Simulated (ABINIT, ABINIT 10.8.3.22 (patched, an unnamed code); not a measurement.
## A GW chain in ABINIT: SrCl2 (Fm-3m)

How does a plane-wave GW calculation on SrCl2 (Fm-3m) run from the first input to the gap?

Main program and level: ABINIT 10.8.3.22 (patched build); PBE and many-body steps on it, plane waves.

## Step 1: The structure

It takes space group Fm-3m (No. 225, cubic). Conventional cell: a = 6.977 Å, b = 6.977 Å, c = 6.977 Å, α = 90.00°, β = 90.00°, γ = 90.00°. Nearest to Sr lie 8 Cl at 3.02 Å. Cl has 4 Sr at 3.02 Å nearest. Farther neighbours and most contacts between anions are not listed.

Structure file:

```cif
data_structure
_symmetry_space_group_name_H-M 'P 1'
_symmetry_Int_Tables_number 1
_cell_length_a 4.9333
_cell_length_b 4.9333
_cell_length_c 4.9333
_cell_angle_alpha 60.000
_cell_angle_beta 60.000
_cell_angle_gamma 60.000
_cell_volume 84.90
loop_
_atom_site_label
_atom_site_type_symbol
_atom_site_fract_x
_atom_site_fract_y
_atom_site_fract_z
_atom_site_occupancy
Sr1 Sr 0.00000 0.00000 0.00000 1
Cl2 Cl 0.25000 0.25000 0.25000 1
Cl3 Cl 0.75000 0.75000 0.75000 1
```

The cell and positions come from the Crystallography Open Database and are kept as given unless a step says otherwise.

## Step 2: Ground state

This step: ABINIT 10.8.3.22 (patched build); DFT, PBE, plane waves, norm-conserving pseudopotentials.

The ground-state density comes first.

run.abi

```
acell 3*1.0 Angstrom
rprim 
  -0.000000000000 3.488350000000 3.488350000000
  3.488350000000 -0.000000000000 3.488350000000
  3.488350000000 3.488350000000 -0.000000000000
ntypat 2
znucl 38 17
natom 3
typat 1 2 2
xred 
  0.000000000000 0.000000000000 0.000000000000
  0.250000000000 0.250000000000 0.250000000000
  0.750000000000 0.750000000000 0.750000000000
pp_dirpath "pseudos"
pseudos "Sr.upf, Cl.upf"
ecut 28
ngkpt 6 6 6
nshiftk 1
shiftk 0 0 0
kptopt 1
chksymbreak 0
nband 17
occopt 1
tolvrs 1e-10
nstep 60
prtwf 0
optforces 0
optstress 0
indata_prefix "in"
outdata_prefix "out"
tmpdata_prefix "tmp"
```

On the command line:

```sh
$ abinit run.abi > log
```

Numbers of over 12 decimals in the logs are rounded to 6 here.

Output:

```text
.Version 10.8.3.22 of ABINIT. v10.8.2 released Aug 2026.

 Symmetries : space group Fm -3 m (#225); Bravais cF (face-center cubic)
================================================================================
 Values of the parameters that define the memory need of the present run
     intxc =       0    ionmov =       0      iscf =       7    lmnmax =       6
     lnmax =       6     mgfft =      48  mpssoang =       3    mqgrid =    3001
     natom =       3  nloc_mem =       1    nspden =       1   nspinor =       1
    nsppol =       1      nsym =      48    n1xccc =    2501    ntypat =       2
    occopt =       1   xclevel =       2
-    mband =          17        mffmem =           1         mkmem =          16
       mpw =        4087          nfft =      110592          nkpt =          16
================================================================================
  Rough estimation (10% accuracy) of disk space for files :
================================================================================

--------------------------------------------------------------------------------
------------- Echo of variables that govern the present computation ------------
--------------------------------------------------------------------------------
 -outvars: echo values of preprocessed input variables --------
            acell      1.8897261259E+00  1.8897261259E+00  1.8897261259E+00 Bohr

      chksymbreak           0
             ecut      2.80000000E+01 Hartree
-          fftalg         112

              ixc     -101130
              kpt      0.00000000E+00  0.00000000E+00  0.00000000E+00
                       1.66666667E-01  0.00000000E+00  0.00000000E+00
                       3.33333333E-01  0.00000000E+00  0.00000000E+00
                       5.00000000E-01  0.00000000E+00  0.00000000E+00
                       1.66666667E-01  1.66666667E-01  0.00000000E+00
                       3.33333333E-01  1.66666667E-01  0.00000000E+00
                       5.00000000E-01  1.66666667E-01  0.00000000E+00
                      -3.33333333E-01  1.66666667E-01  0.00000000E+00
                      -1.66666667E-01  1.66666667E-01  0.00000000E+00
   [... 5 further rows ...]
                      -3.33333333E-01  3.33333333E-01  1.66666667E-01
                      -3.33333333E-01  5.00000000E-01  1.66666667E-01
         kptrlatt        6    0    0      0    6    0      0    0    6
          kptrlen      5.59351966E+01
P           mkmem          16
            natom           3
            nband          17
            ngfft          48      48      48
             nkpt          16
            nstep          60
             nsym          48
           ntypat           2
              occ      2.000000  2.000000  2.000000  2.000000  2.000000  2.000000
                       2.000000  2.000000  2.000000  2.000000  2.000000  2.000000
                       0.000000  0.000000  0.000000  0.000000  0.000000
        optforces           0
        optstress           0
            prtwf           0
            rprim     -0.0000000000E+00  3.4883500000E+00  3.4883500000E+00
[...]
spgroup         225

           tolvrs      1.00000000E-10

             xred      0.0000000000E+00  0.0000000000E+00  0.0000000000E+00
[...]
znucl       38.00000   17.00000

================================================================================

 chkinp: Checking input parameters for consistency.

================================================================================
== DATASET  1 ==================================================================
-   mpi_nproc: 1, omp_nthreads: -1 (-1 if OMP is not activated)

--- !DatasetInfo
iteration_state: {dtset: 1, }
dimensions: {natom: 3, nkpt: 16, mband: 17, nsppol: 1, nspinor: 1, nspden: 1, mpw: 4087, }
cutoff_energies: {ecut:  28.0, pawecutdg:  -1.0, }
electrons: {nelect:   2.40000000E+01, charge:   0.00000000E+00, occopt:   1.00000000E+00, tsmear:   1.00000000E-02, }

 Real(R)+Recip(G) space primitive vectors, cartesian coordinates (Bohr,Bohr^-1):
 R(1)=  0.0000000  6.5920261  6.5920261  G(1)= -0.0758492  0.0758492  0.0758492
 R(2)=  6.5920261  0.0000000  6.5920261  G(2)=  0.0758492 -0.0758492  0.0758492
 R(3)=  6.5920261  6.5920261  0.0000000  G(3)=  0.0758492  0.0758492 -0.0758492
 Unit cell volume ucvol=  5.7291047E+02 bohr^3
 Angles (23,13,12)=  6.00000000E+01  6.00000000E+01  6.00000000E+01 degrees

 getcut: wavevector=  0.0000  0.0000  0.0000  ngfft=  48  48  48
         ecut(hartree)=     28.000   => boxcut(ratio)=   2.16154

--- Pseudopotential description ------------------------------------------------
- Sr Generated using ONCVPSP code by D. R. Hamann
- 38.00000  10.00000  171031                  znucl, zion, pspdat
12 -101130 2 -1 1834                          pspcod,pspxc,lmax,lloc,mmax
     nproj     2     2     2
  pspatm : epsatm=   12.84204793
         --- l  ekb(1:nproj) -->
[...]
pspatm: atomic psp has been read  and splines computed

- Cl Generated using ONCVPSP code by D. R. Hamann
- 17.00000   7.00000  171031                  znucl, zion, pspdat
12 -101130 2 -1 1028                          pspcod,pspxc,lmax,lloc,mmax
     nproj     2     2     2
  pspatm : epsatm=    9.12776517
         --- l  ekb(1:nproj) -->
[...]
pspatm: atomic psp has been read  and splines computed

   7.46341878E+02                                ecore*ucvol(ha*bohr**3)
--------------------------------------------------------------------------------

_setup2: Arith. and geom. avg. npw (full set) are    4056.921    4056.900

================================================================================

--- !BeginCycle
iteration_state: {dtset: 1, }
solver: {iscf: 7, nstep: 60, nline: 4, wfoptalg: 0, }
tolerances: {tolvrs: 1.00E-10, }

     iter   Etot(hartree)      deltaE(h)  residm     vres2
 ETOT  1  -67.274732836100    -6.727E+01 3.901E-02 1.042E+02
 ETOT  2  -67.304465238044    -2.973E-02 5.773E-03 1.264E+01
 ETOT  3  -67.306500165254    -2.035E-03 2.280E-03 5.185E-01
 ETOT  4  -67.306519931808    -1.977E-05 1.361E-03 6.038E-02
 ETOT  5  -67.306521191953    -1.260E-06 3.411E-03 4.551E-03
 ETOT  6  -67.306521315693    -1.237E-07 5.230E-04 1.119E-04
 ETOT  7  -67.306521320030    -4.337E-09 4.380E-04 7.238E-07
 ETOT  8  -67.306521320071    -4.168E-11 1.900E-04 1.666E-08
 ETOT  9  -67.306521320069     2.487E-12 8.692E-05 1.686E-10
 ETOT 10  -67.306521320070    -1.336E-12 6.303E-05 1.799E-12

 At SCF step   10       vres2   =  1.80E-12 < tolvrs=  1.00E-10 =>converged.

--- !ResultsGS
iteration_state: {dtset: 1, }
comment   : Summary of ground state results
lattice_vectors:
- [ -0.0000000,   6.5920261,   6.5920261, ]
- [  6.5920261,  -0.0000000,   6.5920261, ]
- [  6.5920261,   6.5920261,  -0.0000000, ]
lattice_lengths: [   9.32253,    9.32253,    9.32253, ]
lattice_angles: [ 60.000,  60.000,  60.000, ] # degrees, (23, 13, 12)
lattice_volume:   5.7291047E+02
convergence: {deltae: -1.336E-12, res2:  1.799E-12, residm:  6.303E-05, diffor:  0.000E+00, }
etotal    :  -6.73065213E+01
entropy   :   0.00000000E+00
fermie    :   6.12810147E-02
cartesian_stress_tensor: null
pressure_GPa: null
xred      :
- [  0.0000E+00,   0.0000E+00,   0.0000E+00, Sr]
- [  2.5000E-01,   2.5000E-01,   2.5000E-01, Cl]
- [  7.5000E-01,   7.5000E-01,   7.5000E-01, Cl]
cartesian_forces: null
force_length_stats: {min: null, max: null, mean: null, }

 Integrated electronic density in atomic spheres:
 ------------------------------------------------
 Atom  Sphere_radius  Integrated_density
[...]
2        2.00000          5.12424954
    3        2.00000          5.12424954
================================================================================

 ----iterations are completed or convergence reached----

 Mean square residual over all n,k,spin=   59.474E-08; max=  63.027E-06
 reduced coordinates (array xred) for    3 atoms
       0.000000000000      0.000000000000      0.000000000000
       0.250000000000      0.250000000000      0.250000000000
       0.750000000000      0.750000000000      0.750000000000
 rms dE/dt=  0.0000E+00; max dE/dt=  0.0000E+00; dE/dt below (all hartree)
    1       0.000000000000      0.000000000000      0.000000000000
    2       0.000000000000      0.000000000000      0.000000000000
    3       0.000000000000      0.000000000000      0.000000000000

 cartesian coordinates (angstrom) at end:
    1      0.000000     0.000000     0.000000
    2      1.744175     1.744175     1.744175
    3      5.232525     5.232525     5.232525
 length scales=  1.889726125908  1.889726125908  1.889726125908 bohr
              =  1.000000000000  1.000000000000  1.000000000000 angstroms
 prteigrs : about to open file out_EIG
 Fermi (or HOMO) energy (hartree) =   0.06128   Average Vxc (hartree)=  -0.31029
 Eigenvalues (hartree) for nkpt=  16  k points:
 kpt#   1, nband= 17, wtk=  0.00463, kpt=  0.0000  0.0000  0.0000 (reduced coord)
  -1.14545   -0.48351   -0.48351   -0.48351   -0.42746   -0.39632   -0.01649   -0.01649
  -0.01649    0.04900    0.04900    0.04900    0.25763    0.28575    0.28575    0.39110
   0.39111
 prteigrs : prtvol=0 or 1, do not print more k-points.

--- !EnergyTerms
iteration_state     : {dtset: 1, }
comment             : Components of total free energy in Hartree
kinetic             :  2.03871203322830E+01
hartree             :  1.16834237510161E+01
xc                  : -1.74262113319001E+01
Ewald energy        : -4.69938437862011E+01
psp_core            :  1.30271992188222E+00
local_psp           : -4.57380997932165E+01
non_local_psp       :  9.47836958606617E+00
total_energy        : -6.73065213200702E+01
total_energy_eV     : -1.83150374851379E+03
band_energy         : -6.66586340283662E+00

== END DATASET(S) ==============================================================
================================================================================

 -outvars: echo values of variables after computation  --------
           etotal     -6.7306521320E+01
            nband          17
             nkpt          16
          spgroup         225
 [... the other variables as echoed above ...]

 Calculation completed.
```

The job ended after 33 s (1 MPI rank of Arm Neoverse V2, shared host; peak memory 0.1 GiB).

This step gave:

| Item | Value |
| --- | --- |
| total energy | -1831.5037 eV |
| gap | 5.343 eV |
| k of the valence top | 0.5, 0.5, 0 |
| k of the conduction bottom | 0, 0, 0 |
| least direct gap | 5.512 eV |

The gap is indirect, with the least direct gap 0.17 eV higher.

(Continued in part 2 of 3.)

[Paths, hosts, dates, memory and timing lines, banners, echoed tables and standing remarks are left out of the program output.]

[Logs are printed without paths, hosts, clocks, repeated set-up lines and the standing remarks that a program may print on its own settings, such as how far it seeks lower states.]

[Runs of the session that timed out or met a known fault of the program may be left out.]

[Hosts, paths, dates, database ids (printed as entryN), source tags and the programs' standing remarks are cut or masked in the printed files.]

[G0W0 gaps are taken among the corrected bands and points alone; a level outside them can change the order at an edge.]

[Where the unnamed code stands beside ABINIT at settings called matched, ABINIT's density can come from a denser mesh and the files from another edition; pairs whose starting gaps differed by over 0.03 eV were left out, so agreement reads better than it is.]
